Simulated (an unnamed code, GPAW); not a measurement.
**Energy-loss spectra of LiHClF (model structure) at finite momentum**

What would EELS show for LiHClF (model structure) at finite q? The cell was made here by substitution or stacking, whether or not such a phase is known. It was built so: 1 of the 2 F atoms of the cell replaced by Cl in the R-3m structure of LiHF2. The cell is first relaxed with the unnamed code.

Method: DFT, LDA, plane-wave PAW (GPAW data sets), scalar-relativistic, RPA, finite momentum transfer, in GPAW 26.7.0.

### Step 1. Starting point

The structure is trigonal, space group R3m (No. 160). The conventional cell has a = 3.369 Å, b = 3.369 Å, c = 15.043 Å, α = 90.00°, β = 90.00°, γ = 120.00°. Cl has 1 H at 1.30 Å and 3 Li at 2.29 Å nearest. F has 1 H at 1.30 Å and 3 Li at 2.29 Å nearest. Nearest to Li lie 3 F at 2.29 Å and 3 Cl at 2.29 Å. H has 1 F at 1.30 Å and 1 Cl at 1.30 Å nearest. 1 of the 2 F atoms of the cell replaced by Cl in the R-3m structure of LiHF2. Farther neighbours and most contacts between anions are not listed.

### Step 2. Relaxation

The structure was built or cut out here, so it is relaxed before any spectrum is computed.

This step: DFT, LDA, plane-wave PAW, default files, scalar-relativistic, relaxation (unnamed code).

File input.yaml:

```yaml
crystal:
  lattice:
    - [1.6846130195, 0.9726117803, 5.01449419]
    - [-1.6846130195, 0.9726117803, 5.01449419]
    - [0.0, -1.9452235606, 5.01449419]
  atoms:
    - { symbol: Cl, position: [0.58669812, 0.58669812, 0.58669812] }
    - { symbol: F, position: [0.41330188, 0.41330188, 0.41330188] }
    - { symbol: Li, position: [0.0, 0.0, 0.0] }
    - { symbol: H, position: [0.5, 0.5, 0.5] }
kpoints:
  mp_grid: { grid: [8, 8, 8] }
scf:
  occupations: { method: fermi_dirac, width: 0.05 }
hamiltonian:
  xc: lda
output:
  forces: true
  stress: true
relax:
  f_tol: 0.02
  max_steps: 50
  cell: {}
```

On the command line:

```console
> dft run input.yaml --threads 1 --pin off --max-ram 4096MiB --backend cpu --events-out ev --progress --plain --runs-dir out
```

Numbers of over 12 decimals in the logs are rounded to 6 here.

Output:

```text
[...]
cell:  # Å, volume = 51.5085 Å³
    - [1.721249, 0.993764, 5.018806]
    - [-1.721249, 0.993764, 5.018806]
    - [1.4533054196271246e-17, -1.987527, 5.018806]
  atoms:
    - { symbol: Cl, position: [0.593528, 0.593528, 0.593528] }
    - { symbol: F, position: [0.412924, 0.412924, 0.412924] }
    - { symbol: Li, position: [0.011059, 0.011059, 0.011059] }
    - { symbol: H, position: [0.482489, 0.482489, 0.482489] }
[key lines of the parts left out:]
SCF converged after 6 iterations
Free energy (F): -2059.163868 eV
Fermi energy:    3.393374 eV
P = ⅓ Tr σ = 0.0032 GPa (0.032 kbar)
```

The job ended after 40 s (1 thread of Arm Neoverse V2, shared host; peak memory 0.34 GiB).

The steps of the relaxation:

```
step  energy less that of the first step (eV)  largest force component (eV/Å)  pressure (GPa)  volume (Å³)
   1                                   0.0000                          3.8862            4.42        49.30
   2                                  -0.3383                          2.2010            2.48        48.86
   3                                  -0.5102                          1.0676            0.61        48.46
   4                                  -0.5626                          0.6928            0.87        48.33
   5                                  -0.5984                          0.6465            1.33        49.22
   6                                  -0.6215                          0.1645           -0.15        49.82
   7                                  -0.6325                          0.0280            0.14        50.55
   8                                  -0.6323                          0.0131           -0.04        51.08
   9                                  -0.6324                          0.0081            0.01        51.01
 10*                                  -0.6380                          0.0099            0.20        51.01
  11                                  -0.6374                          0.0140            0.02        51.36
  12                                  -0.6371                          0.0071           -0.01        51.51
 13*                                  -0.6384                          0.0076            0.00        51.51
```

Relaxation steps marked * repeat the geometry before them on a plane-wave basis chosen anew for their cell, so energy and pressure can jump there.

Forces are held to the 6 operations that the run works with; a distortion that breaks them can't arise in this run.

```
conventional cell, symmetrised  before   after  change
                         a (Å)   3.369   3.442  +2.2 %
                         b (Å)   3.369   3.442  +2.2 %
                         c (Å)  15.043  15.056  +0.1 %
              volume (Å³/atom)   12.32   12.88  +4.5 %
```

The atoms that moved most (Å, as changes of fractional coordinates times the final cell):

```
atom     dx     dy      dz  length
  H4  0.000  0.000  -0.264   0.264
 Li3  0.000  0.000   0.167   0.167
 Cl1  0.000  0.000   0.103   0.103
  F2  0.000  0.000  -0.006   0.006
```

Final coordinates:

```cif
data_structure
_symmetry_space_group_name_H-M 'P 1'
_symmetry_Int_Tables_number 1
_cell_length_a 5.3980
_cell_length_b 5.3980
_cell_length_c 5.3980
_cell_angle_alpha 37.189
_cell_angle_beta 37.189
_cell_angle_gamma 37.189
_cell_volume 51.51
loop_
_atom_site_label
_atom_site_type_symbol
_atom_site_fract_x
_atom_site_fract_y
_atom_site_fract_z
_atom_site_occupancy
Cl1 Cl 0.59353 0.59353 0.59353 1
F2 F 0.41292 0.41292 0.41292 1
Li3 Li 0.01106 0.01106 0.01106 1
H4 H 0.48249 0.48249 0.48249 1
```

The relaxation ends with a largest force component of 0.0076 eV/Å and a pressure of 0.00 GPa.

### Step 3. Ground state

First the ground state: is it a metal or has it a gap?

This step: DFT, LDA, plane-wave PAW (GPAW data sets), scalar-relativistic, ground state (GPAW 26.7.0).

File gs.py:

```python
from ase import Atoms
from ase.dft.bandgap import bandgap
from gpaw import GPAW, PW, FermiDirac

atoms = Atoms(['Cl', 'F', 'Li', 'H'],
              cell=[[1.721249235988, 0.993763709724, 5.018805752203],
                    [-1.721249235988, 0.993763709724, 5.018805752203],
                    [0.000000000000, -1.987527419497, 5.018805752193]],
              scaled_positions=[[0.593527531700, 0.593527531700, 0.593527531700],
                                [0.412923707200, 0.412923707200, 0.412923707200],
                                [0.011059304800, 0.011059304800, 0.011059304800],
                                [0.482489456200, 0.482489456200, 0.482489456200]],
              pbc=[True, True, True])
atoms.calc = GPAW(mode=PW(450), xc='LDA', kpts={'size': (8, 8, 8), 'gamma': True},
                  occupations=FermiDirac(0.05), maxiter=150, txt='gs.txt')
print('energy (eV)', atoms.get_potential_energy())
print('Fermi level (eV)', atoms.calc.get_fermi_level())
print('valence electrons', atoms.calc.get_number_of_electrons())
print('gap (eV)', bandgap(atoms.calc, output=None)[0])
print('direct gap (eV)', bandgap(atoms.calc, direct=True, output=None)[0])
atoms.calc.write('gs.gpw')
```

On the command line:

```console
> OMP_NUM_THREADS=1 python gs.py
```

Output:

```text
__  _  _
 | _ |_)|_||  |
 |__||  | ||/\| - 26.7.0

Versions:
  Python: 3.12.14
  ASE:    3.29.0
  Numpy:  2.5.5
  Scipy:  1.18.1
  Libxc:  7.0.0

Input parameters:
  mode=PW(ecut=450.000000),
  kpts=MonkhorstPack(size=(8, 8, 8), gamma=True),
  maxiter=150,
  occupations=Occupations(name='fermi-dirac', width=0.05, fixmagmom=False),
  xc=XC(name='LDA')

Diagonalizing LCAO Hamiltonian
Converting LCAO to pw mode

       Cl
[...]
|         11 |        11.251 |     0.000 |
|         12 |        11.294 |     0.000 |

Gap: 4.601 eV
Transition (v -> c):
  (s=0, k=64, n=7, [0.50, 0.50, 0.50]) -> (s=0, k=0, n=8, [0.00, 0.00, 0.00])
Direct/indirect transitions are different
Direct gap: 4.631 eV
Transition at: (s=0, k=0, n=7, [0.00, 0.00, 0.00])

--- standard output ---
energy (eV) -16.550703
Fermi level (eV) 2.151088
valence electrons 16.0
gap (eV) 4.600601
direct gap (eV) 4.630606
[key lines of the parts left out:]
Converged in 9 steps
Free energy:     -16.550703
dipole moment: (0.000000, 0.000000, -6.954947)  # |e|*Ang
```

Numbers from this step:

```
energy                 : -16.55 eV
Fermi energy           : 2.151 eV
gap on the k-mesh      : 4.601 eV
direct gap on the mesh : 4.631 eV
electrons              : 16
```

There is a gap, 4.60 eV on this mesh (points off the mesh can give less).

### Step 4. Bands for the response

The response needs many more empty bands than the density does.

This step: DFT, LDA, plane-wave PAW (GPAW data sets), scalar-relativistic, bands at fixed density (GPAW 26.7.0).

File nscf.py:

```python
from ase.dft.bandgap import bandgap
from gpaw import GPAW, FermiDirac

calc = GPAW('gs.gpw').fixed_density(kpts={'size': (10, 10, 10), 'gamma': True}, nbands=41, convergence={'bands': 35},
                                    occupations=FermiDirac(0.001), txt='nscf.txt')
print('gap (eV)', bandgap(calc, output=None)[0])
print('direct gap (eV)', bandgap(calc, direct=True, output=None)[0])
print('top band over the Fermi level (eV)', min(calc.get_eigenvalues(kpt=k)[34] for k in range(len(calc.get_ibz_k_points()))) - calc.get_fermi_level())
calc.write('full.gpw', mode='all')
```

On the command line:

```console
> OMP_NUM_THREADS=1 python nscf.py
```

Output:

```text
Diagonalizing LCAO Hamiltonian
Converting LCAO to pw mode
convergence criteria:
- Maximum integral of absolute [eigenst]ate change: 4e-08 eV^2 / valence electron
maximum number of iterations: 150

SCF iterations
|iter     |      energy | eigst |  dens |
|iter:   1||             | +3.48 |       |
|iter:   2||             | +2.13 |       |
|iter:   3||             | +1.06 |       |
[...]
|iter:  11||             | -6.53 |       |
|iter:  12||             | -7.20 |       |
|iter:  13||             | -7.70c|       |
SCF steps: 13
  __  _  _
 | _ |_)|_||  |
 |__||  | ||/\| - 26.7.0

Versions:
  Python: 3.12.14
  ASE:    3.29.0
  Numpy:  2.5.5
  Scipy:  1.18.1
  Libxc:  7.0.0

Input parameters:
  mode=PW(ecut=450.000000),
  convergence={'bands': 35},
  gpts=array([27, 27, 27]),
  kpts=MonkhorstPack(size=(10, 10, 10), gamma=True),
  maxiter=150,
  nbands=41,
  occupations=Occupations(name='fermi-dirac', width=0.001, fixmagmom=False),
  parallel={},
  xc=XC(name='LDA')

--- standard output ---
gap (eV) 4.600601
direct gap (eV) 4.630606
top band over the Fermi level (eV) 31.321698
```

### Step 5. Loss at finite momentum

At finite momentum transfer the loss function −Im 1/ε shows plasmons and single-particle transitions.

This step: DFT, LDA, plane-wave PAW (GPAW data sets), scalar-relativistic, RPA, finite momentum transfer (GPAW 26.7.0).

File eels.py:

```python
import numpy as np
from gpaw.response.df import DielectricFunction

df = DielectricFunction('full.gpw', frequencies={'type': 'nonlinear', 'domega0': 0.03, 'omega2': 8},
                        ecut=80,
                        eta=0.05,
                        nbands=35,
                        txt='df.txt')
for i, q_c in enumerate([[0.0000000000, 0.0000000000, 0.1000000000], [0.0000000000, 0.0000000000, 0.2000000000], [0.0000000000, 0.0000000000, 0.3000000000], [0.0000000000, 0.0000000000, 0.5000000000], [0.0000000000, 0.0000000000, 0.8000000000], [0.0000000000, 0.0000000000, 1.0000000000]]):
    df.get_eels_spectrum(xc='RPA', q_c=np.array(q_c), filename=f'eels_{i}.csv')
```

On the command line:

```console
> OMP_NUM_THREADS=1 python eels.py
```

Output:

```text
Using integrator: PointIntegrator
NonLinearFrequencyDescriptor(from 0.000 to 59.487 eV, 487 points)
Nonperiodic BCs:  [False False False]
Using integrator: PointIntegrator
NonLinearFrequencyDescriptor(from 0.000 to 59.487 eV, 487 points)
Nonperiodic BCs:  [False False False]

Calculating chi0 body with:
    Ground state adapter containing:
    Number of spins: 1
    Number of kpoints: 1000
    Number of irreducible kpoints: 116
    Number of completely occupied states: 8
    Number of partially occupied states: 8

    Linear response parametrization:
    q_c: [0.0, 0.0, 0.1]
    Number of frequency points: 487
    Planewave cutoff: 80.0
    Number of bands: 35
    Number of planewaves: 88
    Broadening (eta): 0.05

Integrating chi0 body.

Symmetries of q_c:
    Direct symmetries (Uq -> q): 2
    Indirect symmetries (TUq -> q): 0
In total 2 allowed symmetries.

550 groups of equivalent kpoints. 45.000000% reduction.

Integral kind: spectral function
```

Read-outs, printed or worked out from the files:

- centre of weight of the strongest loss peak in the window: 20.35 eV

The loss function −Im 1/ε(q,E) has structure finer than the step of the table below, so its rows give means over 1 eV, whole bins alone (the curve runs from 0 to 29.9 eV). Peaks (eV: height): q = 0.21 Å⁻¹ 12.3: 0.553, 16.6: 0.973, 19.4: 1.15, 22.6: 0.931; q = 0.43 Å⁻¹ 16.6: 0.972, 17.7: 0.884, 19.6: 1.02, 23.7: 0.892; q = 0.64 Å⁻¹ 16.6: 0.814, 19.2: 0.762, 22.0: 0.859, 24.2: 0.846; q = 1.07 Å⁻¹ 16.5: 0.571, 25.6: 0.748, 28.5: 0.680; q = 1.72 Å⁻¹ 16.6: 0.311, 28.7: 0.513.

The momentum lies along (0.00, -0.98, 0.19). Loss function −Im 1/ε(q,E) against energy loss; means over each step:

```
energy loss (eV)  q = 0.21 Å⁻¹  q = 0.43 Å⁻¹  q = 0.64 Å⁻¹  q = 1.07 Å⁻¹  q = 1.72 Å⁻¹
               1        2.0e-4        1.8e-4        1.5e-4        1.1e-4        6.2e-5
               2        4.3e-4        3.8e-4        3.2e-4        2.2e-4        1.3e-4
               3        7.1e-4        6.1e-4        5.1e-4        3.5e-4        2.0e-4
               4       0.00118        9.6e-4        7.7e-4        5.1e-4        2.9e-4
               5       0.00963       0.00452       0.00151        7.3e-4        6.2e-4
               6        0.0277        0.0185       0.00914       0.00153       0.00177
               7        0.0361        0.0337        0.0258       0.00818       0.00401
               8        0.0633        0.0452        0.0416        0.0260       0.00891
               9         0.105        0.0964        0.0669        0.0398        0.0243
              10         0.237         0.181         0.137        0.0732        0.0451
              11         0.312         0.253         0.205         0.138        0.0790
              12         0.452         0.405         0.286         0.194         0.118
              13         0.425         0.390         0.366         0.199         0.134
              14         0.462         0.458         0.410         0.287         0.160
              15         0.540         0.509         0.497         0.423         0.170
              16         0.781         0.770         0.703         0.498         0.222
              17         0.887         0.824         0.764         0.538         0.256
              18         0.834         0.787         0.654         0.398         0.204
              19         0.885         0.804         0.710         0.408         0.215
              20         0.932         0.823         0.664         0.439         0.208
              21         0.797         0.723         0.682         0.534         0.227
              22         0.830         0.847         0.791         0.602         0.277
              23         0.846         0.823         0.782         0.639         0.362
              24         0.869         0.854         0.823         0.648         0.348
              25         0.702         0.726         0.752         0.681         0.341
              26         0.604         0.640         0.681         0.690         0.374
              27         0.530         0.538         0.553         0.584         0.434
              28         0.535         0.557         0.596         0.619         0.496
              29         0.552         0.570         0.580         0.627         0.474
```

### Step 6. Summary of results

```yaml
centre_of_weight_of_the_strongest_loss_peak_in_the_window: 20.4 eV
```

In words: At q = 0.21 Å⁻¹ the loss function has distinct maxima near 16.6 eV, 19.5 eV, 22.6 eV and 23.8 eV. Heights and fine structure depend on the k-mesh and the broadening typed. The window ends at 30 eV, and stronger loss can lie above it. Excitons are missing, and the LDA gap shifts the onset of loss. Besides steps told in other documents, this task had 1 step that the program refused or didn't finish and 1 run with a known fault of program or setting; those not told in a step above aren't shown.

[Machine, clock and banner lines and Python warnings are left out of the logs.]

[Logs are printed without paths, hosts, clocks, repeated set-up lines and the standing remarks that a program may print on its own settings, such as how far it seeks lower states.]

[Hosts, paths, dates, database ids (printed as entryN), source tags and the programs' standing remarks are cut or masked in the printed files.]
